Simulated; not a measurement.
# The substitutional impurity Ba_Sr in SrO (Fm-3m) at charge +1

Aim: the structure, spin and electronic states of Ba_Sr in SrO (Fm-3m) with charge +1. The model is a cell of 54 host atoms with 1 Sr taken out and 1 Ba put in.

Main program and level: unnamed code; plane-wave PAW DFT, r2SCAN; relaxation and single points of a defect supercell at fixed charge in a uniform background.

## 1. Set-up

The cell holds 54 atoms: 26 Sr, 27 O and 1 Ba. Its edges and angles: a = 10.947 Å, b = 10.947 Å, c = 10.947 Å, α = 60.0°, β = 60.0°, γ = 60.0°. It derives from SrO (space group Fm-3m). Nearest the centre at fractional (0.500, 0.500, 0.500): Ba27 at 0.00 Å, O30 at 2.58 Å, O36 at 2.58 Å, O52 at 2.58 Å, O48 at 2.58 Å, O46 at 2.58 Å, O34 at 2.58 Å, Sr11 at 3.65 Å. The cell carries charge +1.

Known beforehand: the electronic dielectric constant, 3.86, and the static one, 21.43, computed on the host (DFPT, PBEsol, on the r2SCAN cell), and a cell off the functional's own equilibrium shifts the ionic part.

The cell's shortest repeat is 10.9 Å.

The total moment is held at 1 μB.

## 2. Geometry, r2SCAN

Each atom starts 0.05 Å or so off its site in a random direction: a symmetric start keeps its symmetry, and would miss off-centre moves and Jahn–Teller distortions. Forces are taken at one point at (¼, ¼, ¼). The cell holds 1 electron fewer than the neutral one, with a uniform background that keeps it neutral on the whole. The electron count is odd, so at least one spin is unpaired; this run locks the moment at 1 μB.

File qp1_M1.relax/input.yaml:

```yaml
crystal:
  lattice:
    - [0.0, 7.74040792, 7.74040792]
    - [7.74040792, 0.0, 7.74040792]
    - [7.74040792, 7.74040792, 0.0]
  atoms:
    - { symbol: Sr, position: [0.16666667, 0.16666667, 0.16666667] }
    - { symbol: O, position: [0.0, 0.0, 0.0] }
    - { symbol: Sr, position: [0.16666667, 0.16666667, 0.5] }
    - { symbol: O, position: [0.0, 0.0, 0.33333333] }
    - { symbol: Sr, position: [0.16666667, 0.16666667, 0.83333333] }
    - { symbol: O, position: [0.0, 0.0, 0.66666667] }
    - { symbol: Sr, position: [0.16666667, 0.5, 0.16666667] }
    - { symbol: O, position: [0.0, 0.33333333, 0.0] }
    - { symbol: Sr, position: [0.16666667, 0.5, 0.5] }
    - { symbol: O, position: [0.0, 0.33333333, 0.33333333] }
    - { symbol: Sr, position: [0.16666667, 0.5, 0.83333333] }
    - { symbol: O, position: [0.0, 0.33333333, 0.66666667] }
    - { symbol: Sr, position: [0.16666667, 0.83333333, 0.16666667] }
    - { symbol: O, position: [0.0, 0.66666667, 0.0] }
    - { symbol: Sr, position: [0.16666667, 0.83333333, 0.5] }
    - { symbol: O, position: [0.0, 0.66666667, 0.33333333] }
    - { symbol: Sr, position: [0.16666667, 0.83333333, 0.83333333] }
    - { symbol: O, position: [0.0, 0.66666667, 0.66666667] }
    - { symbol: Sr, position: [0.5, 0.16666667, 0.16666667] }
    - { symbol: O, position: [0.33333333, 0.0, 0.0] }
    - { symbol: Sr, position: [0.5, 0.16666667, 0.5] }
    - { symbol: O, position: [0.33333333, 0.0, 0.33333333] }
    - { symbol: Sr, position: [0.5, 0.16666667, 0.83333333] }
    - { symbol: O, position: [0.33333333, 0.0, 0.66666667] }
    - { symbol: Sr, position: [0.5, 0.5, 0.16666667] }
    - { symbol: O, position: [0.33333333, 0.33333333, 0.0] }
    - { symbol: Ba, position: [0.5, 0.5, 0.5] }
    - { symbol: O, position: [0.33333333, 0.33333333, 0.33333333] }
    - { symbol: Sr, position: [0.5, 0.5, 0.83333333] }
    - { symbol: O, position: [0.33333333, 0.33333333, 0.66666667] }
    - { symbol: Sr, position: [0.5, 0.83333333, 0.16666667] }
    - { symbol: O, position: [0.33333333, 0.66666667, 0.0] }
    - { symbol: Sr, position: [0.5, 0.83333333, 0.5] }
    - { symbol: O, position: [0.33333333, 0.66666667, 0.33333333] }
    - { symbol: Sr, position: [0.5, 0.83333333, 0.83333333] }
    - { symbol: O, position: [0.33333333, 0.66666667, 0.66666667] }
    - { symbol: Sr, position: [0.83333333, 0.16666667, 0.16666667] }
    - { symbol: O, position: [0.66666667, 0.0, 0.0] }
    - { symbol: Sr, position: [0.83333333, 0.16666667, 0.5] }
    - { symbol: O, position: [0.66666667, 0.0, 0.33333333] }
    - { symbol: Sr, position: [0.83333333, 0.16666667, 0.83333333] }
    - { symbol: O, position: [0.66666667, 0.0, 0.66666667] }
    - { symbol: Sr, position: [0.83333333, 0.5, 0.16666667] }
    - { symbol: O, position: [0.66666667, 0.33333333, 0.0] }
    - { symbol: Sr, position: [0.83333333, 0.5, 0.5] }
    - { symbol: O, position: [0.66666667, 0.33333333, 0.33333333] }
    - { symbol: Sr, position: [0.83333333, 0.5, 0.83333333] }
    - { symbol: O, position: [0.66666667, 0.33333333, 0.66666667] }
    - { symbol: Sr, position: [0.83333333, 0.83333333, 0.16666667] }
    - { symbol: O, position: [0.66666667, 0.66666667, 0.0] }
    - { symbol: Sr, position: [0.83333333, 0.83333333, 0.5] }
    - { symbol: O, position: [0.66666667, 0.66666667, 0.33333333] }
    - { symbol: Sr, position: [0.83333333, 0.83333333, 0.83333333] }
    - { symbol: O, position: [0.66666667, 0.66666667, 0.66666667] }
  host:
    repeats: [3, 3, 3]
    atoms:
      - { symbol: Sr, position: [0.5, 0.5, 0.5] }
      - { symbol: O, position: [0.0, 0.0, 0.0] }
total_charge: 1
basis:
  ecutwfc: 500
  xc_grid: 2
hamiltonian:
  xc: r2scan
  pseudopotentials: { kind: paw, paw: { folder: soft_1 } }
kpoints:
  mp_grid: { grid: [1, 1, 1], shift: [0.25, 0.25, 0.25] }
magnetization:
  spin_polarized: true
  initial_magnetization: 1
  spin_locking: { lock_magnetization: hard }
scf:
  occupations: { method: fixed }
  max_iter: 80
output:
  forces: true
  charged_corrections:
    epsilon: 3.86
    static_epsilon: 21.43
    defect_position: [0.5, 0.5, 0.5]
relax:
  f_tol: 0.02
  max_steps: 80
  random_displacement: { amplitude: 0.05, seed: 2258 }
checkpoint:
  write: "../qp1_M1.relax.run"
  compress: false
  write_wavefunctions: true
  write_every: 100000
```

Command:

```
$ dft run input.yaml --threads 4 --pin off --max-ram 15073MiB --backend cpu --events-out ev --progress --plain --runs-dir out
```

Numbers of over 12 decimals in the logs are rounded to 6 here.

Output:

```text
[... repeated set-up lines and file paths are left out, and long positions are rounded to six places ...]
Warning: This run holds its total moment fixed (magnetization.spin_locking.lock_magnetization: hard) and mixes its density by anderson or broyden (scf.mixing.algorithm, typed or taken by auto). [...]
Engine: dft, aarch64-unknown-linux-gnu
Pseudopotentials: kind: paw
Pseudopotential: Sr, paw, valence charge 10, recommended cutoff 500 eV (meta_gga), soft_1/Sr.paw
Pseudopotential: O, paw, valence charge 6, recommended cutoff 500 eV (meta_gga), soft_1/O.paw
Pseudopotential: Ba, paw, valence charge 10, recommended cutoff 500 eV (meta_gga), soft_1/Ba.paw
Functional definition: r2SCAN
  parameter k0 = 0.174
  parameter k1 = 0.065
  parameter a1 = 4.9479
  exchange = r2scan_x(k0 = k0, k1 = k1, a1 = a1)
  correlation = r2scan_c
Crystal: 54 atoms, lattice volume = 927.516 Å³
Basis set: ecut = 500 eV, 23505 PW (Γ), exchange–correlation on 160×160×160 points (8 copies of the dense FFT grid, shifted against one another)
Bands: 270, of which v1, the nominal top of the filled ones, is band 216 counted from 1 (215 counted from 0)
Symmetry: 1 space group operations
k-points: 1
Non-local potential: Sr, projectors of the file, l = 0: 3, l = 1: 2, l = 2: 2
Non-local potential: O, projectors of the file, l = 0: 2, l = 1: 2, l = 2: 1
Non-local potential: Ba, projectors of the file, l = 0: 3, l = 1: 2, l = 2: 2, l = 3: 2
PAW form: soft (Blöchl's): semilocal exchange-correlation on the pseudo side does not see the compensation charge
PAW frozen core: Sr, regenerated for the run's functional (the file was generated under x = pbe(κ = 0.804, μ = 0.219515), c = pbe(β = 0.066725))
PAW frozen core: O, regenerated for the run's functional (the file was generated under x = pbe(κ = 0.804, μ = 0.219515), c = pbe(β = 0.066725))
PAW frozen core: Ba, regenerated for the run's functional (the file was generated under x = pbe(κ = 0.804, μ = 0.219515), c = pbe(β = 0.066725))
PAW one-centre angular grid: Sr, 302 points (default); XC on 160 Gauss nodes
PAW one-centre angular grid: O, 302 points (default); XC on 160 Gauss nodes
PAW one-centre angular grid: Ba, 302 points (default); XC on 160 Gauss nodes
Initial density: superposition of atomic densities (chi_scale 0.1, normalization cell, long waves kept (reshape's long-wave potential 0.04 eV rms))
Starting moments: Σ|m| = 1 μB on 54 of 54 sites
Initial wavefunctions: pseudopotential atomic-orbital guess
Functional: x = r2scan, c = r2scan; τ floored in thin density (d = 2e-4 eV/Å³)
SCF iter   1: F=—  HF=-113846.902038 eV  |F-HF|=—  |Δ(HF+E_count)|=         —  Δρ=3.74e-2 (↑3.51e-2 ↓3.74e-2)  dr2=4.01e1  dr2_τ=4.61e-1  dr2_m=8.81e-2  M=1.000 μB ∫|m|=1.075 μB  β_m=1.20  ethr=3.10e-3  ⟨swp⟩=12.0  Hψ=3104  notcnv=0  defer=108
preconditioner: auto → Resta (q_TF=auto, 2.401 Å⁻¹)  ε∞=3.2  [insulator: Δε(μ)=0.026 eV  Ē_g=16.056 eV  n_scr=180 (ndim 8)  ℏωp=23.7 eV  f_vac=0.000  ε∞_Penn≈3.2]
spin=Collinear: Resta preconditioning applied to the charge; magnetization (m = ρ↑ − ρ↓) channel mixes plain (no charge-response kernel on spin).
SCF iter   2: F=—  HF=-113844.702820 eV  |F-HF|=—  |Δ(HF+E_count)|=    2.20e0  Δρ=1.61e-2 (↑1.60e-2 ↓1.61e-2)  dr2=1.01e1  dr2_τ=1.63e-1  dr2_m=9.59e-3  M=1.000 μB ∫|m|=1.244 μB  β_m=1.20  ethr=3.10e-3  ⟨swp⟩=5.5  Hψ=953  notcnv=0  defer=102  κ⁻¹=1.0e0(r=1)
SCF iter   3: F=—  HF=-113845.213501 eV  |F-HF|=—  |Δ(HF+E_count)|=   5.11e-1  Δρ=1.62e-2 (↑1.02e-2 ↓1.62e-2)  dr2=6.62e0  dr2_τ=6.85e-2  dr2_m=3.37e-1  M=1.000 μB ∫|m|=1.383 μB  β_m=1.20  ethr=2.34e-3  ⟨swp⟩=2.0  Hψ=447  notcnv=0  defer=102  κ⁻¹=1.5e-1(r=2)
SCF iter   4: F=—  HF=-113845.683310 eV  |F-HF|=—  |Δ(HF+E_count)|=   4.70e-1  Δρ=1.61e-2 (↑8.68e-3 ↓1.61e-2)  dr2=5.25e0  dr2_τ=7.32e-2  dr2_m=4.52e-1  M=1.000 μB ∫|m|=1.383 μB  β_m=1.20  ethr=1.54e-3  ⟨swp⟩=2.0  Hψ=633  notcnv=0  defer=102  κ⁻¹=8.5e-2(r=3)
SCF iter   5: F=—  HF=-113846.132624 eV  |F-HF|=—  |Δ(HF+E_count)|=   4.49e-1  Δρ=1.35e-2 (↑6.68e-3 ↓1.35e-2)  dr2=3.06e0  dr2_τ=6.45e-2  dr2_m=3.86e-1  M=1.000 μB ∫|m|=1.370 μB  β_m=1.20  ethr=1.22e-3  ⟨swp⟩=3.0  Hψ=771  notcnv=0  defer=102  κ⁻¹=5.9e-2(r=4)
SCF iter   6: F=—  HF=-113846.505029 eV  |F-HF|=—  |Δ(HF+E_count)|=   3.72e-1  Δρ=1.12e-2 (↑3.84e-3 ↓1.12e-2)  dr2=1.95e0  dr2_τ=3.39e-2  dr2_m=2.46e-1  M=1.000 μB ∫|m|=1.432 μB  β_m=1.20  ethr=7.11e-4  ⟨swp⟩=2.5  Hψ=704  notcnv=0  defer=104  κ⁻¹=2.4e-2(r=5)
SCF iter   7: F=—  HF=-113846.478714 eV  |F-HF|=—  |Δ(HF+E_count)|=   2.63e-2  Δρ=8.38e-3 (↑2.84e-3 ↓8.38e-3)  dr2=1.09e0  dr2_τ=1.81e-2  dr2_m=1.41e-1  M=1.000 μB ∫|m|=1.362 μB  β_m=1.20  ethr=4.53e-4  ⟨swp⟩=1.5  Hψ=443  notcnv=0  defer=102  κ⁻¹=9.5e-3(r=6)
SCF iter   8: F=—  HF=-113846.546597 eV  |F-HF|=—  |Δ(HF+E_count)|=   6.79e-2  Δρ=1.31e-2 (↑1.61e-3 ↓1.31e-2)  dr2=2.28e0  dr2_τ=3.74e-2  dr2_m=3.64e-1  M=1.000 μB ∫|m|=1.379 μB  β_m=1.20  ethr=2.53e-4  ⟨swp⟩=5.0  Hψ=526  notcnv=0  defer=105  κ⁻¹=3.9e-3(r=7)
SCF iter   9: F=—  HF=-113846.497966 eV  |F-HF|=—  |Δ(HF+E_count)|=   4.86e-2  Δρ=8.05e-3 (↑1.19e-3 ↓8.05e-3)  dr2=8.82e-1  dr2_τ=1.27e-2  dr2_m=1.33e-1  M=1.000 μB ∫|m|=1.315 μB  β_m=1.20  ethr=2.53e-4  ⟨swp⟩=2.0  Hψ=507  notcnv=0  defer=105  κ⁻¹=3.8e-3(r=8)
SCF iter  10: F=—  HF=-113846.495828 eV  |F-HF|=—  |Δ(HF+E_count)|=   2.14e-3  Δρ=7.80e-3 (↑1.18e-3 ↓7.80e-3)  dr2=8.50e-1  dr2_τ=1.18e-2  dr2_m=1.23e-1  M=1.000 μB ∫|m|=1.307 μB  β_m=1.20  ethr=2.05e-4  ⟨swp⟩=1.0  Hψ=440  notcnv=0  defer=102  κ⁻¹=1.2e-4(r=8)
SCF iter  11: F=—  HF=-113846.486594 eV  |F-HF|=—  |Δ(HF+E_count)|=   9.23e-3  Δρ=4.26e-3 (↑1.05e-3 ↓4.26e-3)  dr2=2.41e-1  dr2_τ=4.19e-3  dr2_m=3.76e-2  M=1.000 μB ∫|m|=1.235 μB  β_m=1.20  ethr=1.97e-4  ⟨swp⟩=1.0  Hψ=440  notcnv=0  defer=102  κ⁻¹=1.1e-4(r=8)
SCF iter  12: F=—  HF=-113846.494622 eV  |F-HF|=—  |Δ(HF+E_count)|=   8.03e-3  Δρ=4.80e-3 (↑7.05e-4 ↓4.80e-3)  dr2=3.28e-1  dr2_τ=4.71e-3  dr2_m=4.75e-2  M=1.000 μB ∫|m|=1.254 μB  β_m=1.20  ethr=5.59e-5  ⟨swp⟩=5.5  Hψ=454  notcnv=0  defer=105  κ⁻¹=1.2e-4(r=8)
SCF iter  13: F=—  HF=-113846.497059 eV  |F-HF|=—  |Δ(HF+E_count)|=   2.44e-3  Δρ=8.19e-3 (↑6.57e-4 ↓8.19e-3)  dr2=8.96e-1  dr2_τ=1.39e-2  dr2_m=1.42e-1  M=1.000 μB ∫|m|=1.272 μB  β_m=1.20  ethr=5.59e-5  ⟨swp⟩=1.0  Hψ=440  notcnv=0  defer=104  κ⁻¹=2.2e-4(r=8)
SCF iter  14: F=—  HF=-113846.491573 eV  |F-HF|=—  |Δ(HF+E_count)|=   5.49e-3  Δρ=3.73e-3 (↑6.38e-4 ↓3.73e-3)  dr2=1.77e-1  dr2_τ=2.76e-3  dr2_m=2.74e-2  M=1.000 μB ∫|m|=1.234 μB  β_m=1.20  ethr=5.59e-5  ⟨swp⟩=1.0  Hψ=440  notcnv=0  defer=104  κ⁻¹=2.0e-4(r=8)
[...]
SCF iter  11: F=—  HF=-113847.111566 eV  |F-HF|=—  |Δ(HF+E_count)|=   9.15e-8  Δρ=2.07e-6 (↑1.53e-6 ↓2.07e-6)  dr2=9.60e-8  dr2_τ=1.90e-9  dr2_m=4.34e-9  M=1.000 μB ∫|m|=1.242 μB  β_m=1.20  ethr=2.32e-11  ⟨swp⟩=3.0  Hψ=1791  notcnv=0  κ⁻¹=1.6e-5(r=8)
SCF iter  12: F=—  HF=-113847.111566 eV  |F-HF|=—  |Δ(HF+E_count)|=   1.78e-8  Δρ=5.17e-6 (↑7.83e-7 ↓5.17e-6)  dr2=3.61e-7  dr2_τ=5.28e-9  dr2_m=5.02e-8  M=1.000 μB ∫|m|=1.242 μB  β_m=1.20  ethr=2.23e-11  ⟨swp⟩=3.0  Hψ=1409  notcnv=0  κ⁻¹=9.7e-6(r=8)
SCF iter  13: F=—  HF=-113847.111566 eV  |F-HF|=—  |Δ(HF+E_count)|=  6.11e-10  Δρ=2.37e-6 (↑4.58e-7 ↓2.37e-6)  dr2=7.24e-8  dr2_τ=1.05e-9  dr2_m=1.04e-8  M=1.000 μB ∫|m|=1.242 μB  β_m=1.20  ethr=2.23e-11  ⟨swp⟩=2.0  Hψ=1431  notcnv=0  κ⁻¹=2.7e-6(r=8)
SCF iter  14: F=—  HF=-113847.111566 eV  |F-HF|=—  |Δ(HF+E_count)|=  7.57e-10  Δρ=1.37e-6 (↑3.27e-7 ↓1.37e-6)  dr2=2.44e-8  dr2_τ=3.46e-10  dr2_m=3.43e-9  M=1.000 μB ∫|m|=1.242 μB  β_m=1.20  ethr=1.68e-11  ⟨swp⟩=2.5  Hψ=990  notcnv=0  κ⁻¹=3.0e-6(r=8)
SCF iter  15: F=—  HF=-113847.111566 eV  |F-HF|=—  |Δ(HF+E_count)|=  9.02e-10  Δρ=6.45e-7 (↑1.91e-7 ↓6.45e-7)  dr2=5.13e-9  dr2_τ=7.52e-11  dr2_m=7.25e-10  M=1.000 μB ∫|m|=1.242 μB  β_m=1.20  ethr=5.65e-12  ⟨swp⟩=2.5  Hψ=1047  notcnv=0  κ⁻¹=6.5e-7(r=8)
SCF iter  16: F=-113847.111566 eV  HF=-113847.111566 eV  |F-HF|=4.66e-10  |Δ(HF+E_count)|=  1.16e-10  Δρ=3.25e-7 (↑1.37e-7 ↓3.25e-7)  dr2=1.21e-9  dr2_τ=1.84e-11  dr2_m=1.67e-10  M=1.000 μB ∫|m|=1.242 μB  ethr=1.19e-12  ⟨swp⟩=2.0  Hψ=952  notcnv=0
SCF 7 converged in 16 iterations: F = -113847.111566 eV  dr2 = 1.21e-9
relax step   7: F+E_penalty+E_count = -113847.11156593 eV  Δ(F+E_penalty+E_count) = -1.972e-4 eV  max|allowed force component| = 3.356e-3 eV/Å  Δτ_max = 0.0026 Å  (16 SCF iters, accepted)
NSCF: frozen V_eff on 1 k-points
the band table was solved once a step of the walk had ended and its energy, with any forces and stress, was formed, with the checks that follow a solve (2802 applications of the Hamiltonian). They found nothing against the state; [...]
iter 1 solved again at ethr=1.00e-12 eV; its pass at ethr=3.10e-3 eV (dr2=1.55e-9 eV) is discarded
SCF iter   1: F=—  HF=-113847.111566 eV  |F-HF|=—  |Δ(HF+E_count)|=         —  Δρ=3.25e-7 (↑1.36e-7 ↓3.25e-7)  dr2=1.20e-9  dr2_τ=1.83e-11  dr2_m=1.68e-10  M=1.000 μB ∫|m|=1.242 μB  β_m=1.20  ethr=1.00e-12  ⟨swp⟩=2.0  Hψ=1918  notcnv=0
SCF iter   2: F=-113847.111566 eV  HF=-113847.111566 eV  |F-HF|=1.75e-10  |Δ(HF+E_count)|=  1.46e-11  Δρ=2.70e-7 (↑1.28e-7 ↓2.70e-7)  dr2=7.34e-10  dr2_τ=1.88e-11  dr2_m=1.41e-10  M=1.000 μB ∫|m|=1.242 μB  ethr=1.00e-12  ⟨swp⟩=2.0  Hψ=810  notcnv=0
SCF 8 converged in 2 iterations: F = -113847.111566 eV  dr2 = 7.34e-10
NSCF: frozen V_eff on 1 k-points
the band table was solved once a step of the walk had ended and its energy, with any forces and stress, was formed, with the checks that follow a solve (1908 applications of the Hamiltonian). They found nothing against the state; [...]
SCF converged after 2 iterations
Stability not checked: this state was not tested for a lower state beside it, because the mixer in use, unlike msr1, does not test its closes by its own steps (another_mixer; see scf.mixing.algorithm and scf.lower_state_search)
Magnetization: 1.0000 μB (216.0000 up, 215.0000 down)
Absolute magnetization: 1.2405 μB (∫|ρ↑−ρ↓|, with the PAW one-centre terms)
Spin contamination: 0.0023 ħ² per cell (⟨S²⟩ above its minimum at these occupations)
Per-site moments (μB) at R_I (Å): [(-0.0006623, 1.064352), (0.106449, 1.061462), (-0.000687696, 1.064276), [... 51 left out ...]
Free energy (F): -113847.111566 eV
Harris-Foulkes:  -113847.111566 eV  (|F-HF|=1.75e-10)
Internal energy: -113847.111566 eV  (E = F + TS)
E sigma→0 (E₀):  -113847.111566 eV
Fermi energy:    7.549385 (↑ 7.513203, ↓ 7.549385) eV
--- Per-component energies (eV) ---
  E_band       = -1837.498062
  E_kinetic    = 10866.419171
  E_local      = -23566.974131  (includes V_loc(G=0)·N_el)
  E_nonlocal   = 7533.667400
  E_hartree    = 6341.502829
  E_xc         = -6438.202906
  E_vxc        = -7403.352963  (∫ρ·V_xc dr)
  E_paw        = -80171.862859  (= ΣΔE_a)
  E_vpaw       = -2374.681865  (= ΣTr[D̂ρ^β])
  E_aug_tail   = 0.007511  (compensation charges beyond the density's cutoff)
  E_vtau       = 424.411101  (kinetic-family band-sum trace: ∫τ·v_τ [+ j·A + Jᵃ·Aᵃ] dr)
  E_ewald      = -28407.079648
  E_core_change = -4.588933  (= ΣΔE_core)
  E_smearing   = -0.000000  (= −TS)
  E_closure    = 0.000000  (closes the sum)
  E_deformation_potential = 18.756703  (in the stress; not in F)
  Σ components = -113847.111566   (vs F -113847.111566, Δ=0.00e0)
--- Forces (eV/Å), atoms counted from 1 ---
  atom   1  Sr     0.00017998    -0.00065520    -0.00101457
  atom   2  O     -0.00081884    -0.00012932     0.00078956
  [... 6 atoms left out ...]
  atom   9  Sr     0.00330687    -0.00076579    -0.00192762
  [... 1 atom left out ...]
  atom  11  Sr    -0.00053258    -0.00199279    -0.00135905
  [... 3 atoms left out ...]
  atom  15  Sr     0.00058309    -0.00145921    -0.00338269
  [... 11 atoms left out ...]
  atom  27  Ba     0.00171914    -0.00066501     0.00015934
  [... 2 atoms left out ...]
  atom  30  O     -0.00127530     0.00028342    -0.00271427
  [... 3 atoms left out ...]
  atom  34  O     -0.00087820    -0.00116710     0.00126905
  [... 1 atom left out ...]
  atom  36  O     -0.00212548    -0.00034169    -0.00021281
  [... 9 atoms left out ...]
  atom  46  O     -0.00006493     0.00064941    -0.00137090
  [... 1 atom left out ...]
  atom  48  O      0.00028363     0.00155332    -0.00090306
  [... 3 atoms left out ...]
  atom  52  O      0.00082118    -0.00010834     0.00320932
  [... 2 atoms left out ...]
  max |Σ_I F_I| component: 3.47e-3 eV/Å
--- Charged-cell corrections in eV (Makov–Payne, q = +1.000 e, ε = 21.430) ---
  F (periodic)     = -113847.111566  (uncorrected; the corrections below are reported, never added to it)
  E_corr1          = +0.099502  (monopole, q²α_M/2εL)
  F Makov-Payne    = -113847.012064  (F + E_corr1; no measured alignment; for a localised charge, not one spread in a band: unchecked)
  no potential alignment in this run, which stands beside a crystal: run the host's input off dft write-host-input, and read the two finished runs by dft place-levels (neither reads a slab, a wire or a sheet, whose cell leaves a vacuum)
--- Band table (eV) ---
  k-point 0 ↑: bands = ["-25.7007", "-25.6508", "-25.6350", "-25.6257", [... 262 left out ...] "15.6437", "15.6607", "15.6629", "15.7309"]
  k-point 0 ↓: bands = ["-25.7018", "-25.6521", "-25.6365", "-25.6269", [... 262 left out ...] "15.6518", "15.6722", "15.6749", "15.7401"]
--- Relaxed structure (7 steps of the walk, 6 accepted, 0 SCFs on fresh bases) ---
  F+E_penalty+E_count = -113847.11156593 eV   max|allowed force component| = 3.356e-3 eV/Å
  atoms:
    - { symbol: Sr, position: [0.166480, 0.166475, 0.166361] }
    - { symbol: O, position: [-0.000325, -0.000157, -0.000211] }
    [... 6 atoms left out ...]
    - { symbol: Sr, position: [0.163713, 0.500012, 0.499890] }
    [... 1 atom left out ...]
    - { symbol: Sr, position: [0.163669, 0.499756, 0.835613] }
    [... 3 atoms left out ...]
    - { symbol: Sr, position: [0.163686, 0.835688, 0.499642] }
    [... 11 atoms left out ...]
    - { symbol: Ba, position: [0.499699, 0.499808, 0.499726] }
    [... 2 atoms left out ...]
    - { symbol: O, position: [0.327703, 0.328795, 0.671430] }
    [... 3 atoms left out ...]
    - { symbol: O, position: [0.327648, 0.671510, 0.328702] }
    [... 1 atom left out ...]
    - { symbol: O, position: [0.327707, 0.671374, 0.671289] }
    [... 9 atoms left out ...]
    - { symbol: O, position: [0.671637, 0.328352, 0.328201] }
    [... 1 atom left out ...]
    - { symbol: O, position: [0.671691, 0.328137, 0.670809] }
    [... 3 atoms left out ...]
    - { symbol: O, position: [0.671655, 0.670864, 0.328063] }
    [... 2 atoms left out ...]
```

It took 9.8 min on 4 threads of Arm Neoverse V1, shared host; peak memory 3.9 GiB.

The steps of the relaxation:

| step | energy less that of the first step (eV) | largest force component (eV/Å) |
| --- | --- | --- |
| 1 | 0.0000 | 0.7860 |
| 2 | 0.4099 | 1.0588 |
| 3 | -0.5914 | 0.1392 |
| 4 | -0.6101 | 0.0953 |
| 5 | -0.6152 | 0.0177 |
| 6 | -0.6152 | 0.0177 |
| 7 | -0.6154 | 0.0034 |

Relaxation step 2 was tried and not accepted.

The atoms that moved most (Å, from the sites as typed, ahead of the random displacement, the mean shift of all atoms taken out):

| atom | dx | dy | dz | length |
| --- | --- | --- | --- | --- |
| O34 | 0.005 | -0.076 | -0.003 | 0.076 |
| O36 | 0.075 | -0.003 | -0.003 | 0.076 |
| O48 | -0.005 | 0.075 | 0.002 | 0.075 |
| O30 | 0.005 | -0.002 | -0.075 | 0.075 |
| O46 | -0.075 | 0.003 | 0.004 | 0.075 |
| O52 | -0.005 | 0.002 | 0.075 | 0.075 |
| Sr43 | -0.019 | 0.001 | 0.021 | 0.029 |
| Sr11 | 0.019 | -0.001 | -0.021 | 0.029 |

The largest force component ends at 0.0034 eV/Å, within the tolerance of 0.02 eV/Å. The energy fell by 0.62 eV, counted from the randomly displaced start.

Neighbours of Ba27 at the end:

| atom | distance (Å) |
| --- | --- |
| O46 | 2.655 |
| O30 | 2.655 |
| O52 | 2.655 |
| O48 | 2.656 |
| O34 | 2.656 |
| O36 | 2.656 |
| Sr23 | 3.675 |
| Sr31 | 3.675 |
| Sr25 | 3.675 |
| Sr21 | 3.675 |
| Sr29 | 3.675 |
| Sr33 | 3.675 |
| Sr45 | 3.676 |
| Sr9 | 3.676 |
| Sr39 | 3.677 |
| Sr43 | 3.677 |

(Continued in part 2 of 2.)

[Logs are printed without paths, hosts, clocks, repeated set-up lines and the standing remarks that a program may print on its own settings, such as how far it seeks lower states.]

[Hosts, paths, dates, database ids (printed as entryN), source tags and the programs' standing remarks are cut or masked in the printed files.]

[A defect's name tells the site on which it was built; relaxed atoms can leave that site.]

[For some hosts the program warned that the k-mesh of the response run may be too coarse for force constants and the static dielectric constant; such warnings are not shown here.]
